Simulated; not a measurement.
# The interstitial Na_i (void) in Al2O3 (R-3c) at charge +1, part 2 of 2

How does the lattice of Al2O3 (R-3c) respond to Na_i (void) at charge +1, and which states lie at the filling edge? The model is a cell of 80 host atoms with 1 Na put in.

Plane-wave PAW DFT, PBEsol; relaxation and single points of a defect supercell at fixed charge in a uniform background.

So far: Set-up; Geometry, PBEsol.

## Step 3: Single point on the relaxed structure

Level of this step: plane-wave PAW DFT, PBEsol; single point of a charged defect supercell on the structure relaxed with PBEsol; PAW set soft_1.

The relaxed structure is kept and the sampling changed to a 2×2×2 shifted mesh. This run also reports how far each state near the gap is spread.

The sampling is now a 2×2×2 shifted mesh.

The input, qp1.point/input.yaml:

```yaml
crystal:
  checkpoint: "../qp1.relax.run"
  host: checkpoint
total_charge: 1
basis:
  ecutwfc: 420
  xc_grid: 2
hamiltonian:
  xc: pbesol
  pseudopotentials: { kind: paw, paw: { folder: soft_1 }, xc_functional: pbe }
kpoints:
  mp_grid: { grid: [2, 2, 2], shift: [0.5, 0.5, 0.5] }
scf:
  occupations: { method: fermi_dirac, width: 0.01 }
  max_iter: 100
output:
  forces: true
  eigenvalues: true
  charged_corrections:
    epsilon: [3.29, 3.29, 3.26]
    static_epsilon: [9.66, 9.66, 11.75]
    defect_position: [0.494839, 0.495925, 0.009237]
  eigenstates: { localisation: true }
  populations: true
  band_densities: [{ bands: [v1, v1] }, { bands: [c1, c1] }]
  write_density: true
  write_potential: true
  volumetric_format: npy
checkpoint:
  read: "../qp1.relax.run"
  write: "../qp1.point.run"
  compress: false
  write_wavefunctions: false
  write_every: 100000
```

Started as:

```console
dft run input.yaml --threads 4 --pin off --max-ram 7536MiB --backend cpu --events-out ev --progress --plain --runs-dir out
```

Numbers of over 12 decimals in the logs are rounded to 6 here.

Log:

```text
[...]
crystal.checkpoint: the structure is that of <dir>, a `relax` run, at its step 6: its result, under pbesol at a charge of 1 e; 81 atoms read, 0 with a starting moment; crystal.structure_sha256 for this input is
[...]
Crystal: 81 atoms, lattice volume = 684.717 Å³
Basis set: ecut = 420 eV, 13355 PW (Γ), exchange–correlation on 144×144×144 points (8 copies of the dense FFT grid, shifted against one another)
Bands: 277, of which v1, the nominal top of the filled ones, is band 196 counted from 1 (195 counted from 0)
Symmetry: 1 space group operations
[...]
k-points: 4 of 8 (time reversal used)
[...]
SCF iter   6: F=-45314.518590 eV  HF=-45314.518590 eV  |F-HF|=2.84e-9  |Δ(HF+E_count)|=   5.95e-8  Δρ=1.08e-6  dr2=6.27e-9  ethr=2.55e-11  ⟨swp⟩=6.0  Hψ=6143  notcnv=0
SCF 1 converged in 6 iterations: F = -45314.518590 eV  dr2 = 6.27e-9
[...]
SCF converged after 6 iterations
Free energy (F): -45314.518590 eV
[...]
Internal energy: -45314.518590 eV  (E = F + TS)
E sigma→0 (E₀):  -45314.518590 eV
Fermi energy:    10.826192 eV
[...]
--- Forces (eV/Å), atoms counted from 1 ---
  atom   1  Al    -0.00046796    -0.00221257     0.00373331
  atom   2  Al    -0.00044980    -0.00106973    -0.00332013
  [... 7 atoms left out ...]
  atom  10  O     -0.00956653     0.00043060    -0.00029786
  [... 1 atom left out ...]
  atom  12  Al    -0.00019843    -0.00028492    -0.00756476
  [... 15 atoms left out ...]
  atom  28  O     -0.00424368     0.00897085    -0.00234419
  [... 7 atoms left out ...]
  atom  36  O      0.00652030     0.00901964     0.00092568
  [... 10 atoms left out ...]
  atom  47  O     -0.00607692    -0.00921576    -0.00070792
  [... 11 atoms left out ...]
  atom  59  O      0.00455195    -0.00984470     0.00171135
  [... 3 atoms left out ...]
  atom  63  Al     0.00028010     0.00157728     0.00814727
  [... 11 atoms left out ...]
  atom  75  O      0.00894528    -0.00033438    -0.00068486
  [... 5 atoms left out ...]
  atom  81  Na    -0.00018491     0.00143742    -0.00007721
  max |Σ_I F_I| component: 5.73e-7 eV/Å
[...]
F Makov-Payne    = n/a  (the rows are of the electrons' constant alone; dft place-levels tells what screens the charge)
[...]
--- Band table (eV) ---
[...]
[... further k-points left out ...]
--- Löwdin populations: 81 sites ---
  site symbol       q [e]
     0     Al      1.7549
     1     Al      1.7369
  [... 7 atoms left out ...]
     9      O      6.7927
  [... 1 atom left out ...]
    11     Al      1.8143
  [... 15 atoms left out ...]
    27      O      6.7927
  [... 7 atoms left out ...]
    35      O      6.7927
  [... 10 atoms left out ...]
    46      O      6.7927
  [... 11 atoms left out ...]
    58      O      6.7927
  [... 3 atoms left out ...]
    62     Al      1.8143
  [... 11 atoms left out ...]
    74      O      6.7927
  [... 5 atoms left out ...]
    80     Na      8.1047
  spilling = 0.007734 (of n_electrons = 392.000000)
--- Band densities, each state counted as filled ---
  window                                       electrons  max residual (eV)  cut levels
  bands: [v1, v1]                               2.000000             2.8e-9           1
  bands: [c1, c1]                               2.000000             5.9e-5           0
```

Wall time 81 s (4 threads of Arm Neoverse V1, shared host); peak memory 3.6 GiB; 5.1 min of CPU time.

In the SCF lines HF is the Harris–Foulkes energy and dr2 the Hartree energy of the density residual, in eV; the loop may stop once dr2 is under the threshold and the program's other checks hold. Hψ counts applications of the Hamiltonian.

Under PBEsol at a 2×2×2 shifted mesh the largest force component on this structure is 0.01 eV/Å.

From eigenstates.tsv, first k-point; energies on the run's zero. The participation number counts the atoms that a state is spread over, of 81; bands count from 0.

```
spin  band  energy (eV)  occupation  participation  largest share on  share
both   190        7.407        2.00           38.7               O80   0.05
both   191        7.439        2.00           50.2               O70   0.03
both   192        7.465        2.00           41.0               O49   0.06
both   193        7.465        2.00           41.0                O7   0.06
both   194        7.633        2.00           50.9                O9   0.03
both   195        7.633        2.00           50.9               O27   0.03
both   196       14.012        0.00           79.8                O6   0.01
both   197       15.490        0.00           79.3              Al11   0.02
both   198       16.447        0.00           48.6              Al12   0.06
both   199       16.565        0.00           61.2              Al12   0.02
both   200       16.697        0.00           51.8               O36   0.04
```

Under PBEsol at the first k-point of a 2×2×2 shifted mesh, the highest filled state is spread over 51 of 81 atoms, and the lowest empty one, 6.38 eV above it, is spread over 80 of 81 atoms.

Valence electrons by atom (Löwdin), nearest atoms first, with the excess over far atoms of the same element, which can also hold differences between inequivalent host sites (the log counts sites from 0):

```
atom  distance from the centre (Å)  electrons  excess
Na81                          0.07      8.105       -
 O47                          1.98      6.793   0.022
 O10                          1.98      6.793   0.022
 O28                          2.03      6.793   0.022
 O59                          2.04      6.793   0.022
 O75                          2.09      6.793   0.022
 O36                          2.09      6.793   0.022
Al63                          2.21      1.814   0.081
```

Smooth density of the highest filled band in the ac plane at fractional y = 0.496, through the centre, with atoms of O and Na within 0.45 Å of it.

Values in units of 1e-2 Å⁻³, 13 rows by 16 columns, each cell a mean:
```
0.0 0.1 0.6 0.5 0.1 0.0 0.0 0.0 0.1 0.0 0.4 0.8 0.2 0.0 0.0 0.0
0.1 0.0 0.4 2.2 1.6 0.2 0.0 0.1 0.1 0.0 0.2 2.1 2.5 0.3 0.0 0.1
0.1 0.1 0.0 0.1 0.3 0.1 0.0 0.0 0.1 0.0 0.0 0.1 0.3 0.2 0.0 0.0
0.0 0.0 0.1 0.1 0.0 0.0 0.0 0.0 0.0 0.0 0.1 0.2 0.0 0.0 0.0 0.1
0.1 0.0 0.1 1.5 2.3 0.3 0.0 0.1 0.1 0.0 0.2 2.0 2.8 0.5 0.0 0.1
0.1 0.0 0.0 0.2 1.1 0.7 0.1 0.0 0.0 0.0 0.0 0.2 1.0 1.1 0.2 0.0
0.0 0.1 0.2 0.1 0.0 0.1 0.1 0.0 0.0 0.0 0.1 0.1 0.0 0.1 0.1 0.0
0.1 0.0 0.6 2.4 1.2 0.1 0.0 0.1 0.0 0.0 0.3 2.1 1.3 0.1 0.0 0.1
0.1 0.1 0.1 0.7 2.1 0.5 0.0 0.0 0.1 0.0 0.0 0.6 1.7 0.3 0.0 0.1
0.0 0.0 0.0 0.0 0.1 0.1 0.0 0.0 0.0 0.0 0.0 0.0 0.0 0.0 0.0 0.0
0.1 0.0 0.1 0.9 0.4 0.0 0.0 0.1 0.1 0.0 0.1 0.7 0.4 0.1 0.1 0.2
0.2 0.1 0.1 1.1 3.2 0.9 0.1 0.0 0.1 0.1 0.0 0.7 2.3 1.4 0.1 0.1
0.0 0.0 0.0 0.0 0.1 0.4 0.1 0.1 0.1 0.0 0.0 0.0 0.1 0.3 0.2 0.0
```
Columns run along a (10.3 Å), rows up along c (10.3 Å). Atoms in or near the plane, at fractional coordinates: O at (0.28, 0.13), O at (0.28, 0.62), O at (0.22, 0.37), O at (0.22, 0.88), O at (0.78, 0.13), O at (0.78, 0.63), O at (0.72, 0.38), O at (0.72, 0.88), Na at (0.50, 0.00).

Smooth density of the lowest empty band in the ac plane at fractional y = 0.496, through the centre, with atoms of O and Na within 0.45 Å of it.

Ten steps, logarithmic in the rise over the least value, from '_' (0.02 × 1e-2 Å⁻³) to '@' (3.14 × 1e-2 Å⁻³), each cell a mean:
```
++====::..------++******++====++::....::----==++++++++++++
++====::--##%%**--++********==::....__++%%%%++--++++==++++
======--..**@@@@**--++******++==--------%%@@%%==--========
------==--::**%%##::==++++++++======++====####++..======--
------======------..--==++++++==--==++++++==--::..--======
==--------======--------==++++==========++++++==--------==
--====--::..::--======------==++++++--..::--==++++==--::::
--======::::++**----====--::--==++++==..++##**--======::::
----======::##%%%%==::----------==++++--++@@@@%%----==----
==++==++++--==%%@@##::::==========++++++--**@@%%++..--====
++++++++++++----****::::====++++++++++++++--==++==..--==++
++++++++========--::::--==++++++++++==========----==++++++
++++==--::--::--==++++++++++++++====::::--::--++++++++**++
++++==--..**##**--==++++++++++====--..==####==--++++++++++
======--..**@@@@**--++++============--::##%%%%==--========
----====--::##%%%%----++++====----====----**##++..======--
--::--======--====::::==++++==------======::--::__--======
==------==++++++====--======++================--------====
--====--::::--==++++++==----==++++++==::..::--======--::--
----====::::++**====++++==----==++++==::==****----==--::::
------==--::##@@%%++--====----++++**++--==%%@@##--::------
==========--==%%@@%%--..::::--++******++--**@@@@**..--====
++++++++++++====****--____::----++******++====**++..--====
++++++============------::==**++--==++++++++==--::--====++
```
Columns run along a (10.3 Å), rows up along c (10.3 Å). Atoms in or near the plane, at fractional coordinates: O at (0.28, 0.13), O at (0.28, 0.62), O at (0.22, 0.37), O at (0.22, 0.88), O at (0.78, 0.13), O at (0.78, 0.63), O at (0.72, 0.38), O at (0.72, 0.88), Na at (0.50, 0.00).

Electrostatic potential energy in the ac plane at fractional y = 0.496, through the centre, with atoms of O and Na within 0.45 Å of it. With pseudopotentials it is smooth inside the atoms' cores, unlike the true potential.

Ten even steps from '0' (-29 eV) to '9' (14 eV), each cell a mean:
```
99998678876774001688788755689
99997114765567634786115755567
89998200465556888898201565656
79999731276556899999732487555
89999987788767889999987899877
89999998999988889999988999998
88899988999999888999888999998
76678844799999866789524799998
75556720169999865557500289999
86555751028999975556730049999
98655686338999997655786359999
99877788878899999877888878999
99998778865678999997678755689
99998214765556899995115755567
89999400375555799998200565556
89999841178655689999731487556
89999987689877789999987899877
89999998899998889999988999998
88899988899999888899888999998
76678844799999876678623799998
75556720169999876556610179999
86555751028876787555740039999
98655686348840147766786348999
99877788888850003888888878999
```
Columns run along a (10.3 Å; values clipped at the 3rd and 97th percentile), rows up along c (10.3 Å). Atoms in or near the plane, at fractional coordinates: O at (0.28, 0.13), O at (0.28, 0.62), O at (0.22, 0.37), O at (0.22, 0.88), O at (0.78, 0.13), O at (0.78, 0.63), O at (0.72, 0.38), O at (0.72, 0.88), Na at (0.50, 0.00).

From the caveats of place-levels on the PBEsol run of this state at a 2×2×2 shifted mesh, each cut to its opening words:

- charge +1: it parts from the run at its places by a charge that spreads by about 3.1 Å along one vector (1.4 Å or more is wide), by its potential at epsilon [3.29, 3.29, [...]
- charge +1: its displacements don't fall off away from the defect: farther atoms stand 0.026 Å off the host's places

## Step 4: Summary of results

* charge: +1
* total moment: none, the run has no spin polarisation
* energy gained in the first finished relaxation of this state as set up: 4.17 eV, from the start as set up
* largest displacement from the places given at the start: 0.29 Å
* neighbours of Na81: O 2.03, O 2.03, O 2.03, O 2.03, O 2.03, O 2.03 Å
* highest filled state at the first k-point: spread over 51 of 81 atoms
* lowest empty state at the first k-point: 6.38 eV above it, spread over 80 of 81 atoms

At charge +1 the cell relaxes by 4.17 eV from its start (a figure that depends in part on that start) in its first finished relaxation; after the last one (PBEsol) atoms stand up to 0.29 Å from the places given at the start; at the first k-point the highest filled state is spread over 51 of 81 atoms and the lowest empty one lies 6.38 eV above it. place-levels (PBEsol) holds charge +1 at 0 μB, and puts (+1/0) at 6.06 eV (with band filling) above the valence top, with a gap of 6.04 eV. The energy fell by 4.174 eV from the randomly displaced start; against the sites as typed, Al12 ends farthest off, by 0.29 Å, once the mean shift is taken out. Against a neutral run at the same places, place-levels reads the difference in charge as wide (3.12 Å where it is widest against the cell, wide from 1.36 Å); the carrier so read can be that of either run. Limits: PBEsol makes the gap too small and tends to spread out bound carriers.

[Logs are printed without paths, hosts, clocks, repeated set-up lines and the standing remarks that a program may print on its own settings, such as how far it seeks lower states.]

[Hosts, paths, dates, database ids (printed as entryN), source tags and the programs' standing remarks are cut or masked in the printed files.]

[A defect's name tells the site on which it was built; relaxed atoms can leave that site.]

[For some hosts the program warned that the k-mesh of the response run may be too coarse for force constants and the static dielectric constant; such warnings are not shown here.]
